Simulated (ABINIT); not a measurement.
# Beyond one shot: Selenium (P3_121, 3 atoms a cell), part 3 of 3

Wanted: G0W0 and self-consistent gaps of Selenium (P3_121, 3 atoms a cell), with the cost of the cycles.

ABINIT 10.8.3; PBE and many-body steps on it, plane waves. Known limits of the many-body steps: not at the basis limit; no spin-orbit coupling; coarse k mesh.

So far. Step 11 (evGW, cycle 1): Against G0W0 in ABINIT (3×3×2 mesh, 135 bands, screening to 130.6 eV, Godby-Needs plasmon pole), the gap moves by +0.233 eV. Step 14 (evGW, cycle 2): Against the cycle before, the gap moves by +0.010 eV.

## (15) Screening, 3×3×2 mesh, 135 bands, screening to 130.6 eV

This step: RPA screening on PBE, plane waves, norm-conserving pseudopotentials.

Contents of run.abi:

```
acell 3*1.0 Angstrom
rprim 
  4.366199999998 0.000000000000 0.000000000000
  -2.183099999999 3.781240118002 0.000000000000
  0.000000000000 0.000000000000 4.953600000000
ntypat 1
znucl 34
natom 3
typat 1 1 1
xred 
  0.225400000000 0.000000000000 0.333333333333
  0.000000000000 0.225400000000 0.666666666667
  0.774600000000 0.774600000000 0.000000000000
pp_dirpath "pseudos"
pseudos "Se.upf"
ecut 48
ngkpt 3 3 2
nshiftk 1
shiftk 0 0 0
kptopt 1
chksymbreak 0
istwfk *1
occopt 1
irdwfk 1
optdriver 3
nband 135
ecuteps 4.8
inclvkb 2
awtr 1
symchi 1
gwcalctyp 10
mbpt_sciss 1.011 eV
nqptdm 1
qptdm 
  0 0 0
indata_prefix "in"
outdata_prefix "out"
tmpdata_prefix "tmp"
```

On the command line:

```sh
OMP_NUM_THREADS=1 mpirun -n 8 abinit run.abi > log
```

Numbers of over 12 decimals in the logs are rounded to 6 here.

The log of the run:

```text
.Version 10.8.3 of ABINIT. v10.8.2 released Aug 2026.

 Symmetries : space group P3_1 2 1 (#152); Bravais hP (primitive hexag.)
[... echo of the input left out ...]
== DATASET  1 ==================================================================
-   mpi_nproc: 8, omp_nthreads: 1 (-1 if OMP is not activated)

--- !DatasetInfo
iteration_state: {dtset: 1, }
dimensions: {natom: 3, nkpt: 6, mband: 135, nsppol: 1, nspinor: 1, nspden: 1, mpw: 8799, }
cutoff_energies: {ecut:  48.0, pawecutdg:  -1.0, }
[...]
[... chi0 elements left out ...]
 For q-point:  0.000010 0.000020 0.000030
  dielectric constant =  11.5057
  dielectric constant without local fields =  12.9738

  Average fulfillment of the sum rule on Im[epsilon] for q-point    1 :     30.79  [%]
[... wings left out ...]
== END DATASET(S) ==============================================================
================================================================================

 -outvars: echo values of variables after computation  --------
           etotal      0.0000000000E+00
            nband         135
             nkpt           6
          spgroup         152
 [... the other variables as echoed above ...]

 Calculation completed.
```

Elapsed: 15 s, on 8 MPI ranks of AMD EPYC 7B13 (Zen 3), shared host; peak memory 2.6 GiB; 2 min of CPU time.

Numbers from this step:

| Property | Result |
| --- | --- |
| ε∞ with local fields, on this mesh, along the program's q direction | 11.51 |
| the same without local fields | 12.97 |
| plasma frequency | 34.84 eV |
| plane waves in the screening matrix | 279 |

This screening uses the functional's bands under a rigid shift, the mean opening of the cycle before.

## (16) Screening, 3×3×2 mesh, 135 bands, screening to 130.6 eV

This step: RPA screening on PBE from quasiparticle energies, plane waves, norm-conserving pseudopotentials.

run.abi, as its differences from that of step 15:

```diff
@@ -30,7 +30,11 @@
 symchi 1
+irdqps 1
 gwcalctyp 10
-mbpt_sciss 1.011 eV
-nqptdm 1
+nqptdm 5
 qptdm 
-  0 0 0
+  0.3333333333 0.0000000000 0.0000000000
+  0.3333333333 0.3333333333 0.0000000000
+  0.0000000000 0.0000000000 0.5000000000
+  0.3333333333 0.0000000000 0.5000000000
+  0.3333333333 0.3333333333 0.5000000000
 indata_prefix "in"
```

Contents of mrgscr.stdin:

```
2
merged
q0_SCR
out_SCR
1
```

On the command line:

```sh
OMP_NUM_THREADS=1 mpirun -n 8 abinit run.abi > log; mrgscr < mrgscr.stdin
```

The log of the run:

```text
.Version 10.8.3 of ABINIT. v10.8.2 released Aug 2026.

 Symmetries : space group P3_1 2 1 (#152); Bravais hP (primitive hexag.)
[... echo of the input left out ...]
== DATASET  1 ==================================================================
-   mpi_nproc: 8, omp_nthreads: 1 (-1 if OMP is not activated)

--- !DatasetInfo
iteration_state: {dtset: 1, }
dimensions: {natom: 3, nkpt: 6, mband: 135, nsppol: 1, nspinor: 1, nspden: 1, mpw: 8799, }
cutoff_energies: {ecut:  48.0, pawecutdg:  -1.0, }
[...]
q-point number  1        q = ( 0.333333, 0.000000, 0.000000) [r.l.u.]
--------------------------------------------------------------------------------
[... chi0 elements left out ...]
  Average fulfillment of the sum rule on Im[epsilon] for q-point    2 :     33.41  [%]

--------------------------------------------------------------------------------
  q-point number  2        q = ( 0.333333, 0.333333, 0.000000) [r.l.u.]
--------------------------------------------------------------------------------
[... chi0 elements left out ...]
  Average fulfillment of the sum rule on Im[epsilon] for q-point    3 :     32.18  [%]

 [... 3 further q-points ...]
```

Run time: 44 s. Hardware: 8 MPI ranks; peak memory 2.5 GiB; 5.9 min of CPU time.

This step gave:

- plasma frequency: 34.84 eV
- plane waves in the screening matrix: 279

This screening reads the quasiparticle levels of the cycle before.

## (17) evGW, cycle 3

This step: evGW on PBE, plane waves, norm-conserving pseudopotentials.

run.abi, as its differences from that of step 16:

```diff
@@ -24,12 +24,10 @@
 irdwfk 1
-optdriver 3
+optdriver 4
 nband 135
-ecuteps 4.8
-inclvkb 2
-awtr 1
-symchi 1
-irdqps 1
 gwcalctyp 10
-nqptdm 5
-qptdm 
+ecutsigx 48
+symsigma 1
+nkptgw 6
+kptgw 
+  0.0000000000 0.0000000000 0.0000000000
   0.3333333333 0.0000000000 0.0000000000
@@ -39,2 +37,13 @@
   0.3333333333 0.3333333333 0.5000000000
+bdgw 
+  31 40
+  31 40
+  31 40
+  31 40
+  31 40
+  31 40
+ecuteps 4.8
+irdscr 1
+ppmodel 1
+irdqps 1
 indata_prefix "in"
```

On the command line:

```sh
OMP_NUM_THREADS=1 mpirun -n 8 abinit run.abi > log
```

The log of the run:

```text
.Version 10.8.3 of ABINIT. v10.8.2 released Aug 2026.

 Symmetries : space group P3_1 2 1 (#152); Bravais hP (primitive hexag.)
[... echo of the input left out ...]
== DATASET  1 ==================================================================
-   mpi_nproc: 8, omp_nthreads: 1 (-1 if OMP is not activated)

--- !DatasetInfo
iteration_state: {dtset: 1, }
dimensions: {natom: 3, nkpt: 6, mband: 135, nsppol: 1, nspinor: 1, nspden: 1, mpw: 8799, }
cutoff_energies: {ecut:  48.0, pawecutdg:  -1.0, }
[...]
.  kptgw no:  4; Maximum DeltaE = (   0.000   0.001) for band index:  1
.  kptgw no:  5; Maximum DeltaE = (  -0.000  -0.000) for band index:  2
.  kptgw no:  6; Maximum DeltaE = (  -0.002  -0.000) for band index:  2

== END DATASET(S) ==============================================================
================================================================================

 -outvars: echo values of variables after computation  --------
           etotal      0.0000000000E+00
            nband         135
             nkpt           6
          spgroup         152
 [... the other variables as echoed above ...]

 Calculation completed.
```

The job ended after 49 s (8 MPI ranks; peak memory 2.9 GiB; 6.6 min of CPU time).

Numbers from this step:

```
quasiparticle gap on the mesh                         : 2.158 eV
gap of the density functional on the mesh             : 1.261 eV
k of the valence top                                  : 0.3333, 0.3333, 0.5
k of the conduction bottom                            : 0.3333, 0.3333, 0.5
least direct quasiparticle gap on the computed points : 2.158 eV
```

Against the cycle before, the gap moves by +0.001 eV.

## (18) Side by side

Times are wall times on 8 MPI ranks of AMD EPYC 7B13 (Zen 3), shared host, good to a factor of about two. A run's time includes the screening step that it read.

```csv
run,mesh,bands,screening cutoff (eV),DFT gap (eV),gap on the mesh (eV),direct (eV),ε∞ used,time
G0W0,3×3×2,135,130.6,1.261,1.914,1.914,15.72,64 s
"evGW0, cycle 1",3×3×2,135,130.6,1.261,2.064,2.092,15.72,1.7 min
"evGW0, cycle 2",3×3×2,135,130.6,1.261,1.990,1.990,15.72,1.7 min
"evGW0, cycle 3",3×3×2,135,130.6,1.261,2.002,2.002,15.72,1.7 min
"evGW0, cycle 4",3×3×2,135,130.6,1.261,2.000,2.000,15.72,1.7 min
"evGW, cycle 1",3×3×2,135,130.6,1.261,2.147,2.147,12.03,1.8 min
"evGW, cycle 2",3×3×2,135,130.6,1.261,2.157,2.157,11.54,1.8 min
"evGW, cycle 3",3×3×2,135,130.6,1.261,2.158,2.158,11.51,1.8 min
```

## (19) Outcome

| Quantity | Value |
| --- | --- |
| G0W0 | 1.914 eV |
| evGW0, cycle 1 | 2.064 eV |
| evGW0, cycle 2 | 1.990 eV |
| evGW0, cycle 3 | 2.002 eV |
| evGW0, cycle 4 | 2.000 eV |
| evGW, cycle 1 | 2.147 eV |
| evGW, cycle 2 | 2.157 eV |
| evGW, cycle 3 | 2.158 eV |
| known limits | not at the basis limit; no spin-orbit coupling; coarse k mesh |

In words: Only the bands that the input lists are updated; the others, empty or deep, keep the functional's energies or take a rigid shift. The evGW loop starts from the last levels of evGW0, so its cycles and time come on top of those. evGW0 ends at 2.00 eV, +0.09 eV from G0W0, after 4 cycles that took 3.2 min beside the first screening; the last moved the gap by 0.002 eV. evGW ends at 2.16 eV, +0.24 eV from G0W0, after 3 cycles that took 5.3 min beside the first screening; the last moved the gap by 0.001 eV. The first cycle of evGW0 takes the full correction, without the factor Z, so it overshoots the one-shot value. Against experiment, by evGW, cycle 3: the gap of 2.16 eV lies +0.48 eV from the measured 1.68 eV (electronic, 78 K, 2023); the gap of 2.16 eV lies +0.21 eV from the measured 1.95 ± 0.04 eV (optical, 2017). An exciton line or allowed optical edge lies below the quasiparticle gap by the binding energy; a forbidden edge can push the onset above it. These are gaps on the mesh, at modest bands and cutoff. The calculation has static nuclei and no excitons; a measured gap holds zero-point and thermal motion, which mostly lowers it. Bands and cutoff are finite, so the gap is not at the basis limit. The miss can reach some tenths of an eV and take either sign; the mesh is an error of its own. A denser mesh or path gives a starting gap of 1.03 eV: the GW mesh misses a band edge, so its gaps are not the fundamental one. The 3×3×2 mesh is coarse for this cell, which bears on the long-range parts of exchange and screening. In the updated screening the q = 0 part is built from Kohn-Sham bands under a rigid shift, the other q from the quasiparticle levels. The many-body steps are scalar-relativistic: spin-orbit coupling is not in them.

[Paths, hosts, dates, memory and timing lines, banners, echoed tables and standing remarks are left out of the program output.]

[Logs are printed without paths, hosts, clocks, repeated set-up lines and the standing remarks that a program may print on its own settings, such as how far it seeks lower states.]

[Runs of the session that timed out or met a known fault of the program may be left out.]

[Hosts, paths, dates, database ids (printed as entryN), source tags and the programs' standing remarks are cut or masked in the printed files.]

[G0W0 gaps are taken among the corrected bands and points alone; a level outside them can change the order at an edge.]

[Where the unnamed code stands beside ABINIT at settings called matched, ABINIT's density can come from a denser mesh and the files from another edition; pairs whose starting gaps differed by over 0.03 eV were left out, so agreement reads better than it is.]
